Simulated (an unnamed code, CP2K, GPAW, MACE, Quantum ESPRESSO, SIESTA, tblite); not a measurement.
## CsCl-type VRu, displaced supercell (54 atoms): one structure in several programs

Wanted: errors of other methods on CsCl-type VRu, displaced supercell (54 atoms). A plane-wave run serves as the reference.

Calculated with the unnamed code; Kohn-Sham DFT, PBE, PAW, plane waves.

**1. The starting structure**

The cell holds 54 atoms: 27 V and 27 Ru. Its edges and angles: a = 8.970 Å, b = 8.970 Å, c = 8.970 Å, α = 90.0°, β = 90.0°, γ = 90.0°. It derives from VRu (CsCl-type), repeated 3×3×3. CsCl-type VRu (a = 2.99 Å), 3 x 3 x 3 conventional cells; every coordinate displaced by a Gaussian of 0.02 Å. Then every atom was moved at random, 0.05 Å r.m.s. a Cartesian component.

**2. Reference: unnamed code, plane waves**

The PAW files are the set soft_2.

Input file input.yaml:

```yaml
crystal:
  lattice:
    - [8.97, 0.0, 0.0]
    - [0.0, 8.97, 0.0]
    - [0.0, 0.0, 8.97]
  atoms:
    - { symbol: V, position: [0.99768, 0.00534, 0.00619] }
    - { symbol: Ru, position: [0.17504, 0.15985, 0.17595] }
    - { symbol: V, position: [0.00681, 0.99484, 0.32963] }
    - { symbol: Ru, position: [0.15971, 0.16767, 0.51197] }
    [... 44 atom lines left out ...]
    - { symbol: V, position: [0.66345, 0.66602, 0.99844] }
    - { symbol: Ru, position: [0.83381, 0.82216, 0.17446] }
    - { symbol: V, position: [0.66083, 0.666, 0.32925] }
    - { symbol: Ru, position: [0.84125, 0.83019, 0.50727] }
    - { symbol: V, position: [0.65282, 0.66989, 0.67138] }
    - { symbol: Ru, position: [0.82612, 0.82613, 0.84035] }
kpoints:
  mp_grid: { grid: [1, 1, 1] }
hamiltonian:
  xc: pbe
scf:
  occupations: { method: fermi_dirac, width: 0.05 }
output:
  forces: true
  eigenvalues: true
  populations: true
  stress: true
```

Launch:

```
$ dft run input.yaml --threads 4 --pin off --max-ram 8192MiB --backend cpu --events-out ev --progress --plain --runs-dir out
```

Numbers of over 12 decimals in the logs are rounded to 6 here.

Output:

```text
[...]
Pseudopotentials: kind: paw
Pseudopotential: V, paw, valence charge 13, recommended cutoff 420 eV (normal), V.paw
Pseudopotential: Ru, paw, valence charge 16, recommended cutoff 420 eV (normal), Ru.paw
[... 5 lines on functional and potentials left out ...]
Crystal: 54 atoms, lattice volume = 721.734 Å³
Basis set: ecut = 420 eV, 13997 PW (Γ), exchange–correlation on 120×120×120 points (8 copies of the dense FFT grid, shifted against one another)
Bands: 470, of which v1, the nominal top of the filled ones, is band 392 counted from 1 (391 counted from 0)
Symmetry: 1 space group operations
Space group: P1 (ITA 1), of the structure as read, at distance tolerance 9.0e-5 Å
k-points: 1
[... 5 lines on functional and potentials left out ...]
Initial density: superposition of atomic densities (neutral atoms: chi_scale 0, normalization atom), corrected by the library's trained network
Initial wavefunctions: pseudopotential atomic-orbital guess
[...]
SCF iter   1: F=—  HF=-237377.236728 eV  |F-HF|=—  |Δ(HF+E_count)|=         —  Δρ=2.46e-2  dr2=6.93e0  ethr=1.77e-3  ⟨swp⟩=4.0  Hψ=1294  notcnv=0
preconditioner: auto → Kerker (q_TF=auto, 2.766 Å⁻¹)  [metal: Δε(μ)=0.034 eV  Ē_g=4.009 eV  σ=0.050 eV  W_gap=0.17  n_scr=250 (ndim 8)  ℏωp=25.9 eV  f_vac=0.000  D(μ)=81.43/eV (n_scr^D=1140)]
[...]
SCF iter   8: F=—  HF=-237376.695393 eV  |F-HF|=—  |Δ(HF+E_count)|=   2.59e-7  Δρ=3.82e-6  dr2=1.70e-7  ethr=4.16e-10  ⟨swp⟩=2.0  Hψ=501  notcnv=0
SCF iter   9: F=-237376.695393 eV  HF=-237376.695393 eV  |F-HF|=2.08e-8  |Δ(HF+E_count)|=   2.17e-8  Δρ=1.53e-6  dr2=2.33e-8  ethr=1.28e-11  ⟨swp⟩=8.0  Hψ=1370  notcnv=0
SCF 1 converged in 9 iterations: F = -237376.695393 eV  dr2 = 2.33e-8
[...]
SCF converged after 9 iterations
Free energy (F): -237376.695393 eV
Harris-Foulkes:  -237376.695393 eV  (|F-HF|=2.08e-8)
Internal energy: -237375.997475 eV  (E = F + TS)
E sigma→0 (E₀):  -237376.346434 eV
Entropy (-TS):   -0.697918 eV (-12.924 meV/atom)
Fermi energy:    20.799927 eV
--- Per-component energies (eV) ---
[...]
Σ components = -237376.695393   (vs F -237376.695393, Δ=0.00e0)
--- Forces (eV/Å), atoms counted from 1 ---
  atom   1  V     -0.24658683    -0.21336555    -0.16558925
  atom   2  Ru    -0.37480115     0.80847385    -0.61014353
  atom   3  V     -1.04150209     0.75066994     0.64885975
  atom   4  Ru     0.63467972    -0.30274916    -0.51162083
[...]
atom  54  Ru     0.08838910     0.97468396    -0.18413994
  max |Σ_I F_I| component: 1.11e-5 eV/Å
--- Stress (GPa, compression-positive) ---
        4.944172       0.041502       0.185108
        0.041502       5.466075       0.058890
        0.185108       0.058890       5.654955
  P = ⅓ Tr σ = 5.3551 GPa (53.551 kbar)
--- Band table (eV) ---
  k-point 0: bands = ["-52.3389", "-52.3333", "-52.2855", "-52.2779", [... 454 levels ...], "22.0669", "22.0719", "22.0838", "22.0961", "22.1152", "22.1179", "22.1305", "22.1438", "22.1520", "22.1581", "22.1673", "22.1792"]
--- Löwdin populations: 54 sites ---
  site symbol       q [e]
     0      V     12.5870
     1     Ru     16.2007
     2      V     12.5841
[...]
53     Ru     16.1987
  spilling = 0.007387 (of n_electrons = 783.000000)
```

It took 11 s on 4 threads of Arm Neoverse V2, shared host; peak memory 1.2 GiB; 43 s of CPU time.

Read from the output:

```yaml
free_energy: -237376.6954 eV
free_energy_per_atom: -4395.8647 eV/atom
scf_cycles: 9
pressure: 5.355 GPa
r_m_s_force_component: 0.5512 eV/Å
longest_force: 2.042 eV/Å
fermi_energy: 20.8 eV
levels_partly_filled_by_over_2_per_cent: 16
spilling_of_the_projection: 0.007387
```

Length of the force by element:

```tsv
element	coordination	atoms	mean length of the force (eV/Å)	spread	least	most
Ru	all	27	0.950	0.420	0.220	2.04
V	all	27	0.799	0.324	0.345	1.45
```

The levels nearest the highest filled one (over half full), pooled over k-points and spins:

```tsv
level less the highest filled one (eV)	occupation
-0.0922	1.76
-0.0726	1.67
-0.0519	1.54
-0.0277	1.35
-0.0089	1.17
0	1.09
0.0252	0.837
0.0574	0.549
0.0722	0.439
0.102	0.268
0.129	0.165
0.168	0.079
```

The run ends at a pressure of 5.36 GPa, with forces up to 2.0 eV/Å.

**3. Local order**

Density 9.44 g/cm³, 13.37 Å³ an atom.

Pair distribution functions g(r), in bins of 0.1 Å:

```tsv
r (Å)	total	Ru-Ru	Ru-V	V-V
2.25	0.00	0.00	0.00	0.00
2.35	0.07	0.00	0.14	0.00
2.45	1.18	0.00	2.35	0.00
2.55	6.05	0.00	12.10	0.00
2.65	4.56	0.00	9.13	0.00
2.75	0.90	0.20	1.69	0.00
2.85	0.82	1.73	0.00	1.55
2.95	2.94	6.13	0.00	5.62
3.05	2.86	5.47	0.00	5.97
3.15	0.44	0.64	0.00	1.13
3.25	0.04	0.15	0.00	0.00
3.35	0.00	0.00	0.00	0.00
3.45	0.00	0.00	0.00	0.00
3.55	0.00	0.00	0.00	0.00
3.65	0.00	0.00	0.00	0.00
3.75	0.00	0.00	0.00	0.00
3.85	0.00	0.00	0.00	0.00
3.95	0.02	0.00	0.00	0.10
4.05	0.29	0.57	0.00	0.57
4.15	2.32	4.74	0.00	4.54
4.25	3.15	6.12	0.00	6.47
4.35	1.34	2.85	0.00	2.51
4.45	0.02	0.00	0.00	0.08
4.55	0.00	0.00	0.00	0.00
4.65	0.00	0.00	0.00	0.00
4.75	0.26	0.00	0.52	0.00
4.85	2.23	0.00	4.46	0.00
4.95	4.97	0.13	9.84	0.06
5.05	3.05	0.80	5.18	1.05
5.15	1.84	2.85	0.78	2.97
5.25	1.03	2.24	0.00	1.89
5.35	0.18	0.33	0.00	0.39
5.45	0.00	0.00	0.00	0.00
5.55	0.00	0.00	0.00	0.00
5.65	0.00	0.00	0.00	0.00
5.75	0.04	0.14	0.00	0.00
5.85	0.21	0.37	0.00	0.46
5.95	0.92	1.91	0.00	1.78
6.05	0.47	0.86	0.00	1.04
6.15	0.15	0.29	0.00	0.29
6.25	0.03	0.00	0.06	0.00
6.35	0.40	0.00	0.80	0.00
6.45	2.16	0.08	4.27	0.04
6.55	3.37	1.57	5.19	1.54
```

Neighbours by pair of elements; one cutoff, the widest of the pairs' first minima of g(r), serves all pairs of this metal (cutoffs were set anew for this text, so counts can differ from the run's own analysis):

```tsv
pair A-B	cutoff (Å)	bonds	mean length (Å)	spread (Å)	shortest (Å)	B about A	A about B
Ru-Ru	3.33	81	2.99	0.079	2.79	6	6
Ru-V	3.33	216	2.59	0.075	2.36	8	8
V-V	3.33	81	2.99	0.074	2.82	6	6
```

How many atoms have how many bonded neighbours:

```tsv
element	mean	14
Ru	14	27
V	14	27
```

**4. The other programs**

The programs:
- CP2K 2026.2: Gaussian basis with GTH pseudopotentials and a plane-wave density; labels give functional, basis (MOLOPT sets; SR short-range, UZH the newer set with its own potentials), grid cutoff/relative cutoff and solver (OT: orbital transformation; TRS4, TC2, SIGN: linear-scaling purification with its sparsity filter), or its built-in tight binding.
- MACE: machine-learned potential, published weights.
- Quantum ESPRESSO 7.5: plane waves; labels (QE) give functional, pseudopotential set and cutoffs of waves/density.
- SIESTA 5.4.2: numerical atomic orbitals, whose automatically made sets are far from complete, with PseudoDojo norm-conserving potentials that we converted to its format (checked against plane waves on the same files for H, C, O, Si, Ge and Ca alone); labels give functional, basis size, energy shift and mesh cutoff.
- tblite 0.8.0: extended tight binding, driven from Python.

All use the same cell and atoms; the electronic-structure runs use the same k-mesh, and an electronic temperature of 580 K (0.05 eV) where levels are smeared.

Differences are against the plane-wave reference, forces as r.m.s. over components; share is that over the reference's r.m.s. force, slope the least-squares factor from reference forces to these. Total energies of different programs have different zeros and aren't compared.

```tsv
run	Δ force, r.m.s. (meV/Å)	share (%)	slope	Δ pressure (GPa)	cores	CPU time	memory (GiB)
reference	-	-	-	-	4	43 s	1.2
CP2K PBE, DZVP-MOLOPT-SR, 400/50 Ry, diagonalisation (coarse)	17.1	3.11	0.997	-0.344	-	-	-
CP2K PBE, DZVP-MOLOPT-SR, 800/50 Ry, diagonalisation	9.88	1.79	0.998	-0.339	-	-	-
CP2K PBE, SZV-MOLOPT-SR, 800/50 Ry, diagonalisation (coarse)	140	25.5	0.919	9.77	-	-	-
CP2K TPSS, PBE potentials, DZVP-MOLOPT-SR, 800/50 Ry, diagonalisation	24.3	4.41	1.026	-5.02	-	-	-
MACE MP-0b2 small potential	321	58.2	0.454	2.08	-	-	-
MACE MP-0b3 medium potential	246	44.7	0.661	2.46	-	-	-
MACE MPA-0 medium potential	216	39.3	0.796	-0.092	-	-	-
QE PBE, sssp-1.3.0-efficiency, 45/360 Ry	3.38	0.614	0.996	-0.301	-	-	-
SIESTA PBE, DZP, shift 0.01 Ry, mesh 500 Ry	49.7	9.01	1.067	-2.28	-	-	-
SIESTA PBE, SZP, shift 0.01 Ry, mesh 500 Ry (coarse)	65.3	11.8	1.013	5.50	-	-	-
tblite GFN1-xTB	301	54.5	0.513	-14.5	-	-	-
```

Rows marked coarse were listed beforehand as settings not expected to be converged; some can still land near the reference.

CPU time is summed over cores on a shared host, where runs went side by side, so it is rough.

Runs without a result: GPAW PBE, LCAO dzp, h 0.2 Å (cut off at its time limit); CP2K GFN1-xTB, diagonalisation (not converged, the SCF not settling); GPAW LDA, LCAO dzp, h 0.2 Å (cut off at its time limit); GPAW PBE, LCAO szp(dzp), h 0.2 Å (cut off at its time limit); GPAW PBE, LCAO dzp, h 0.22 Å (cut off at its time limit).

Mean charges by element (e), by run and scheme:

```tsv
run	scheme	V	Ru
CP2K PBE, DZVP-MOLOPT-SR, 800/50 Ry, diagonalisation	Mulliken	-0.14	+0.14
CP2K PBE, DZVP-MOLOPT-SR, 800/50 Ry, diagonalisation	Hirshfeld	-0.06	+0.06
CP2K TPSS, PBE potentials, DZVP-MOLOPT-SR, 800/50 Ry, diagonalisation	Mulliken	-0.24	+0.24
CP2K TPSS, PBE potentials, DZVP-MOLOPT-SR, 800/50 Ry, diagonalisation	Hirshfeld	-0.06	+0.06
SIESTA PBE, DZP, shift 0.01 Ry, mesh 500 Ry	Hirshfeld	-0.11	+0.11
tblite GFN1-xTB	Mulliken	+0.04	-0.04
```

Within one program, basis, potentials and functional, energies share a zero. Each run against its twin at the usual cutoff or grid and solver:

```tsv
run	twin	Δ energy (meV/atom)	Δ force, r.m.s. (meV/Å)
CP2K PBE, DZVP-MOLOPT-SR, 400/50 Ry, diagonalisation	DZVP-MOLOPT-SR, 800/50 Ry, diagonalisation	0.131	14.2
```

**5. Outcome**

| Quantity | Value |
| --- | --- |
| reference r.m.s. force component | 0.551 eV/Å |
| nearest in forces | QE PBE, sssp-1.3.0-efficiency, 45/360 Ry, 0.61 % |
| farthest in forces | MACE MP-0b2 small potential, 58 % |

**Reading.** PBE on plane waves or a grid with other potentials, cutoffs or grids, coarse settings apart, differs from the reference by 0.61 % (QE PBE, sssp-1.3.0-efficiency, 45/360 Ry) of the r.m.s. force; this holds the reference's own error, so differences of a few per cent don't tell which side is nearer the exact PBE result (QE's 45 Ry are 612 eV, against the reference's 420 eV). The PBE runs in local orbitals, coarse settings apart, differ by 1.8 % (CP2K PBE, DZVP-MOLOPT-SR, 800/50 Ry, diagonalisation) to 9.0 % (SIESTA PBE, DZP, shift 0.01 Ry, mesh 500 Ry); basis, grid and potentials can all enter. Tight binding differs by 55 % (tblite GFN1-xTB); it is another model, with fitted parameters of its own, and the xTB methods hold dispersion. Machine-learned potentials differ by 39 % (MACE MPA-0 medium potential) to 58 % (MACE MP-0b2 small potential); they were trained on other programs' data. The reference samples few k-points for this cell, and its sampling error, which other DFT runs on the same mesh share, can be part of so large a difference. Among those trained on PBE data the slope goes as low as 0.45, which softening far from their training structures can give, though the reference's k-sampling is untested too. Rows with another functional or a dispersion term differ by 4.4 % (CP2K TPSS, PBE potentials, DZVP-MOLOPT-SR, 800/50 Ry, diagonalisation), which mixes the change of model with differences of basis and potentials, some of them made for another functional. Runs with settings chosen to be coarse differ by 3.1 % (CP2K PBE, DZVP-MOLOPT-SR, 400/50 Ry, diagonalisation) to 25 % (CP2K PBE, SZV-MOLOPT-SR, 800/50 Ry, diagonalisation), their programs' other errors included. tblite GFN1-xTB: its pressure misses by -14.5 GPa. In pressure, CP2K PBE, SZV-MOLOPT-SR, 800/50 Ry, diagonalisation misses by +9.8 GPa, at the same functional. Charges hang on model, scheme and program or settings: among these rows the mean for V runs from -0.24 to +0.04 e. In the reference: 16 levels are partly filled, by over 2 % (at Γ alone), as in a metal. In the reference: for some of the pairs, g(r) has its first main peak near 2.98 Å (Ru-Ru), 2.59 Å (Ru-V) and 3.00 Å (V-V). Periodic xTB results under one method name differ between programs and library versions. The electron count is odd in these runs, and they have no spin polarisation, so the unpaired electron is spread evenly over both spins. Machine-learned potentials mimic data converged in k, so the reference's own k-point error enters their differences. The reference's pressure of 5.4 GPa belongs to a cell and atoms that aren't relaxed at this level. The electron count is odd and the run has no spin polarisation, so levels at the top are partly filled by construction. The electronic-structure runs sample only Γ, in a cell whose shortest periodic width is 9 Å, which is coarse for a cell with partly filled levels.

[Also dropped from logs without a mark: logging warnings of Python, and SIESTA's first energy breakdown and zero terms.]

[Logs are printed without paths, hosts, clocks, repeated set-up lines and the standing remarks that a program may print on its own settings, such as how far it seeks lower states.]

[Hosts, paths, dates, database ids (printed as entryN), source tags and the programs' standing remarks are cut or masked in the printed files.]
